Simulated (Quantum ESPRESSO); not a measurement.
# ZnS (F-43m): functionals and potentials for phonons

Wanted: the same phonon run on ZnS (F-43m) at several levels.

Method: DFT LDA, scalar-relativistic, plane waves, PseudoDojo norm-conserving pseudopotentials, in Quantum ESPRESSO 7.5.

The database entry behind the starting cell differs from later determinations by our own check (about 0.1 % short), so it need not match the best structure at ambient conditions.

## 1. The starting structure

Symmetry: F-43m, No. 216, cubic system. Conventional cell: a = 5.404 Å, b = 5.404 Å, c = 5.404 Å, α = 90.00°, β = 90.00°, γ = 90.00°. Zn has 4 S at 2.34 Å nearest. Nearest to S lie 4 Zn at 2.34 Å. Farther neighbours and most contacts between anions are not listed.

## 2. A probe with smearing

Before anything dear is run, a loose run with smearing shows whether this is a metal and how far the cell is from rest.

The input, probe.in:

```
&CONTROL
  calculation = 'scf'
  prefix      = 'x'
  outdir      = './tmp'
  pseudo_dir  = './pseudo'
  tprnfor     = .true.
  tstress     = .true.
  verbosity   = 'high'
/
&SYSTEM
  ibrav       = 0
  nat         = 2
  ntyp        = 2
  ecutwfc     = 84.0
  occupations = 'smearing'
  smearing    = 'gaussian'
  degauss     = 0.01
/
&ELECTRONS
  conv_thr         = 1.0d-07
  mixing_beta      = 0.7
  electron_maxstep = 100
/
ATOMIC_SPECIES
 Zn     65.3800  Zn.upf
 S      32.0600  S.upf
CELL_PARAMETERS angstrom
    -2.702000000    0.000000000    2.702000000
     0.000000000    2.702000000    2.702000000
    -2.702000000    2.702000000    0.000000000
ATOMIC_POSITIONS crystal
 Zn     0.250000000   0.250000000   0.250000000
 S      0.000000000   0.000000000   0.000000000
K_POINTS automatic
 6 6 6 0 0 0
```

Launch:

```
OMP_NUM_THREADS=1 mpirun -n 4 pw.x -nk 4 -in probe.in > probe.out
```

The program printed:

```text
[banners, grids, parts of the stress and lines that vanish by symmetry left out]
Program PWSCF v.7.5
     Message from routine setup:
     using ibrav=0 with symmetry is DISCOURAGED, use correct ibrav instead
[...]
kinetic-energy cutoff     =      84.0000  Ry
     charge density cutoff     =     336.0000  Ry
     scf convergence threshold =      1.0E-07
[...]
Exchange-correlation= SLA  PW   NOGX NOGC
                           (   1   4   0   0   0   0   0)
[...]
24 Sym. Ops. (no inversion) found
[...]
(     0          1          0      )
                  (     0          0          1      )
[...]
(  0.0000000  1.0000000  0.0000000 )
                  ( -0.0000000 -0.0000000  1.0000000 )
[...]
(     1          0         -1      )
                  (     0          0         -1      )
[...]
(  0.0000000  1.0000000  0.0000000 )
[...]
(    -1          0          1      )
                  (    -1          0          0      )
[...]
( -0.0000000 -0.0000000  1.0000000 )
                  (  0.0000000 -1.0000000 -0.0000000 )
[...]
number of k points=    16  Gaussian smearing, width (Ry)=  0.0100
[...]
End of self-consistent calculation
[...]
the Fermi energy is     8.2190 ev
!    total energy              =    -440.07797295 Ry
[...]
convergence has been achieved in   7 iterations
[...]
atom    1 type  1   force =    -0.00000000    0.00000000    0.00000000
     atom    2 type  2   force =     0.00000000    0.00000000   -0.00000000
[...]
Total force =     0.000000     Total SCF correction =     0.000000
[...]
total   stress  (Ry/bohr**3)                   (kbar)     P=      -43.89
[...]
XML data file, charge density, pseudopotentials, collected wavefunctions

   JOB DONE.
```

The job ended after 4.9 s (4 MPI ranks of Arm Neoverse V1, shared host; 18 s of CPU time).

Numbers from this step:

```
volume per atom   : 19.73 Å³
pressure          : -4.389 GPa
gap on the k-mesh : 1.857 eV
```

A gap of 1.9 eV opens on this mesh, so the crystal is taken as an insulator; the start stands at -4.4 GPa.

## 3. Relaxing the cell and atoms

The relaxation runs at a cutoff a fifth above that of the response, since stress converges more slowly with the basis than frequencies do. Forces and stress are brought to rest with tight thresholds.

The input, relax.in:

```
&CONTROL
  calculation   = 'vc-relax'
  prefix        = 'x'
  outdir        = './tmp'
  pseudo_dir    = './pseudo'
  tprnfor       = .true.
  tstress       = .true.
  forc_conv_thr = 2.0d-05
  etot_conv_thr = 1.0d-07
  nstep         = 40
/
&SYSTEM
  ibrav       = 0
  nat         = 2
  ntyp        = 2
  ecutwfc     = 101
  occupations = 'fixed'
  nbnd        = 15
/
&ELECTRONS
  conv_thr         = 1.0d-11
  mixing_beta      = 0.7
  electron_maxstep = 100
/
&IONS
/
&CELL
  press_conv_thr = 0.2
/
ATOMIC_SPECIES
 Zn     65.3800  Zn.upf
 S      32.0600  S.upf
CELL_PARAMETERS angstrom
    -2.702000000    0.000000000    2.702000000
     0.000000000    2.702000000    2.702000000
    -2.702000000    2.702000000    0.000000000
ATOMIC_POSITIONS crystal
 Zn     0.250000000   0.250000000   0.250000000
 S      0.000000000   0.000000000   0.000000000
K_POINTS automatic
 8 8 8 0 0 0
```

Launch:

```
OMP_NUM_THREADS=1 mpirun -n 4 pw.x -nk 4 -in relax.in > relax.out
```

The program printed:

```text
[banners, grids, parts of the stress and lines that vanish by symmetry left out]
[banner, memory and clock lines left out]
Program PWSCF v.7.5

[...]
kinetic-energy cutoff     =     101.0000  Ry
     charge density cutoff     =     404.0000  Ry
     scf convergence threshold =      1.0E-11
[...]
energy convergence thresh.=      1.0E-07
     force convergence thresh. =      2.0E-05
     press convergence thresh. =      2.0E-01
     Exchange-correlation= SLA  PW   NOGX NOGC
                           (   1   4   0   0   0   0   0)
[...]
24 Sym. Ops. (no inversion) found
[...]
number of k points=    29
[...]
End of self-consistent calculation
[...]
highest occupied, lowest unoccupied level (ev):     7.0312    8.8894
!    total energy              =    -440.07824028 Ry
[...]
convergence has been achieved in   9 iterations
[...]
atom    1 type  1   force =    -0.00000000   -0.00000000    0.00000000
     atom    2 type  2   force =     0.00000000    0.00000000    0.00000000
     Total force =     0.000000     Total SCF correction =     0.000000
[...]
total   stress  (Ry/bohr**3)                   (kbar)     P=      -44.46
[...]
number of bfgs steps    =   0
[...]
CELL_PARAMETERS (angstrom)
[...]
ATOMIC_POSITIONS (crystal)
Zn               0.2500000000        0.2500000000        0.2500000000
S                0.0000000000        0.0000000000        0.0000000000
[...]
New effective cutoffs (rho, wfc):  410.09  102.54
[...]
End of self-consistent calculation
[...]
highest occupied, lowest unoccupied level (ev):     7.3658    9.3239
!    total energy              =    -440.07974133 Ry
[...]
convergence has been achieved in   8 iterations
[...]
atom    1 type  1   force =     0.00000000    0.00000000    0.00000000
     atom    2 type  2   force =    -0.00000000   -0.00000000    0.00000000
     Total force =     0.000000     Total SCF correction =     0.000000
[...]
total   stress  (Ry/bohr**3)                   (kbar)     P=      -28.93
[...]
number of bfgs steps    =   1
[...]
CELL_PARAMETERS (angstrom)
[...]
ATOMIC_POSITIONS (crystal)
Zn               0.2500000000        0.2500000000        0.2500000000
S                0.0000000000       -0.0000000000        0.0000000000
[...]
New effective cutoffs (rho, wfc):  419.62  104.92
[...]
End of self-consistent calculation
[...]
highest occupied, lowest unoccupied level (ev):     7.8892   10.0009
!    total energy              =    -440.08069656 Ry
[...]
convergence has been achieved in   9 iterations
[...]
atom    1 type  1   force =    -0.00000000    0.00000000   -0.00000000
     atom    2 type  2   force =    -0.00000000   -0.00000000    0.00000000
     Total force =     0.000000     Total SCF correction =     0.000000
[...]
total   stress  (Ry/bohr**3)                   (kbar)     P=       -2.10
[...]
number of bfgs steps    =   2
[...]
CELL_PARAMETERS (angstrom)
[...]
ATOMIC_POSITIONS (crystal)
[...]
New effective cutoffs (rho, wfc):  420.36  105.11
[...]
End of self-consistent calculation
[...]
highest occupied, lowest unoccupied level (ev):     7.9302   10.0538
!    total energy              =    -440.08070099 Ry
[...]
convergence has been achieved in   8 iterations
[...]
atom    1 type  1   force =     0.00000000   -0.00000000   -0.00000000
     atom    2 type  2   force =    -0.00000000    0.00000000    0.00000000
     Total force =     0.000000     Total SCF correction =     0.000000
[...]
total   stress  (Ry/bohr**3)                   (kbar)     P=        0.14
[...]
number of bfgs steps    =   3
[...]
CELL_PARAMETERS (angstrom)
[...]
ATOMIC_POSITIONS (crystal)
[...]
New effective cutoffs (rho, wfc):  420.32  105.10
[...]
End of self-consistent calculation
[...]
highest occupied, lowest unoccupied level (ev):     7.9276   10.0505
!    total energy              =    -440.08070101 Ry
[...]
convergence has been achieved in   5 iterations
[...]
atom    1 type  1   force =     0.00000000    0.00000000    0.00000000
     atom    2 type  2   force =     0.00000000    0.00000000   -0.00000000
     Total force =     0.000000     Total SCF correction =     0.000000
[...]
total   stress  (Ry/bohr**3)                   (kbar)     P=       -0.00
[...]
bfgs converged in   5 scf cycles and   4 bfgs steps
[...]
End of BFGS Geometry Optimization
     Final enthalpy           =    -440.0807010083 Ry
     File ./tmp/x.bfgs deleted, as requested
[...]
CELL_PARAMETERS (angstrom)
[...]
ATOMIC_POSITIONS (crystal)
Zn               0.2500000000        0.2500000000        0.2500000000
S                0.0000000000       -0.0000000000        0.0000000000
[...]
Final scf calculation at the relaxed structure.
[...]
kinetic-energy cutoff     =     101.0000  Ry
     charge density cutoff     =     404.0000  Ry
     scf convergence threshold =      1.0E-13
[...]
press convergence thresh. =      2.0E-01
     Exchange-correlation= SLA  PW   NOGX NOGC
                           (   1   4   0   0   0   0   0)
[...]
24 Sym. Ops. (no inversion) found
[...]
number of k points=    29
[...]
End of self-consistent calculation
[...]
highest occupied, lowest unoccupied level (ev):     7.9277   10.0505
!    total energy              =    -440.08069924 Ry
[...]
convergence has been achieved in  12 iterations
[...]
atom    1 type  1   force =     0.00000000   -0.00000000    0.00000000
     atom    2 type  2   force =    -0.00000000    0.00000000   -0.00000000
     Total force =     0.000000     Total SCF correction =     0.000000
[...]
total   stress  (Ry/bohr**3)                   (kbar)     P=        0.01
[...]
XML data file, charge density, pseudopotentials, collected wavefunctions
```

Run time: 54 s. Hardware: 4 MPI ranks.

The steps of the relaxation:

```csv
step,energy less that of the first step (eV),largest force (eV/Å),pressure (GPa),volume (Å³)
1,0.0000,0.0000,-4.45,39.45
2,-0.0204,0.0000,-2.89,38.57
3,-0.0334,0.0000,-0.21,37.26
4,-0.0335,0.0000,0.01,37.16
5,-0.0335,0.0000,0.00,37.17
6,-0.0335,0.0000,0.00,37.17
```

```
conventional cell, symmetrised  before  after  change
                         a (Å)   5.404  5.298  -2.0 %
                         b (Å)   5.404  5.298  -2.0 %
                         c (Å)   5.404  5.298  -2.0 %
              volume (Å³/atom)   19.73  18.58  -5.8 %
```

The relaxed structure:

```
CELL_PARAMETERS angstrom
-2.64877 0.00000 2.64877
0.00000 2.64877 2.64877
-2.64877 2.64877 0.00000
ATOMIC_POSITIONS crystal
Zn 0.25000 0.25000 0.25000
S 0.00000 0.00000 0.00000
```

The last row of the table of steps is pw.x's closing run on a basis chosen anew for the final cell, so its energy can jump.

Numbers from this step:

```
volume per atom   : 18.58 Å³
pressure          : 0.001 GPa
gap on the k-mesh : 2.123 eV
```

The volume changes by -5.8 % from the cell with which this run began.

## 4. Self-consistent run for the response

The response is built on this ground state, so it is converged far tighter than an energy would need. With a gap, occupations are fixed, which also allows the response to an electric field.

The input, scf.in:

```
&CONTROL
  calculation = 'scf'
  prefix      = 'x'
  outdir      = './tmp'
  pseudo_dir  = './pseudo'
  tprnfor     = .true.
  tstress     = .true.
/
&SYSTEM
  ibrav       = 0
  nat         = 2
  ntyp        = 2
  ecutwfc     = 84.0
  occupations = 'fixed'
  nbnd        = 15
/
&ELECTRONS
  conv_thr         = 1.0d-12
  mixing_beta      = 0.7
  electron_maxstep = 100
/
ATOMIC_SPECIES
 Zn     65.3800  Zn.upf
 S      32.0600  S.upf
CELL_PARAMETERS angstrom
    -2.648769944    0.000000000    2.648769944
     0.000000000    2.648769944    2.648769944
    -2.648769944    2.648769944    0.000000000
ATOMIC_POSITIONS crystal
 Zn     0.250000000   0.250000000   0.250000000
 S      0.000000000   0.000000000   0.000000000
K_POINTS automatic
 8 8 8 0 0 0
```

Launch:

```
OMP_NUM_THREADS=1 mpirun -n 4 pw.x -nk 4 -in scf.in > scf.out
```

The program printed:

```text
[banners, grids, parts of the stress and lines that vanish by symmetry left out]
[banner, memory and clock lines left out]
Program PWSCF v.7.5

[...]
kinetic-energy cutoff     =      84.0000  Ry
     charge density cutoff     =     336.0000  Ry
     scf convergence threshold =      1.0E-12
[...]
Exchange-correlation= SLA  PW   NOGX NOGC
                           (   1   4   0   0   0   0   0)
[...]
24 Sym. Ops. (no inversion) found
[...]
number of k points=    29
[...]
End of self-consistent calculation
[...]
highest occupied, lowest unoccupied level (ev):     7.9277   10.0506
!    total energy              =    -440.08068500 Ry
[...]
convergence has been achieved in  11 iterations
[...]
atom    1 type  1   force =    -0.00000000   -0.00000000    0.00000000
     atom    2 type  2   force =     0.00000000    0.00000000    0.00000000
     Total force =     0.000000     Total SCF correction =     0.000000
[...]
total   stress  (Ry/bohr**3)                   (kbar)     P=        0.01
[...]
XML data file, charge density, pseudopotentials, collected wavefunctions
```

Run time: 10 s. Hardware: 4 MPI ranks.

The cell stands at 0.001 GPa, close enough for phonons.

(Continued in part 2 of 5.)

[Host names and launcher messages were left out of these logs when they were recorded.]

[Logs are printed without paths, hosts, clocks, repeated set-up lines and the standing remarks that a program may print on its own settings, such as how far it seeks lower states.]

[Hosts, paths, dates, database ids (printed as entryN), source tags and the programs' standing remarks are cut or masked in the printed files.]
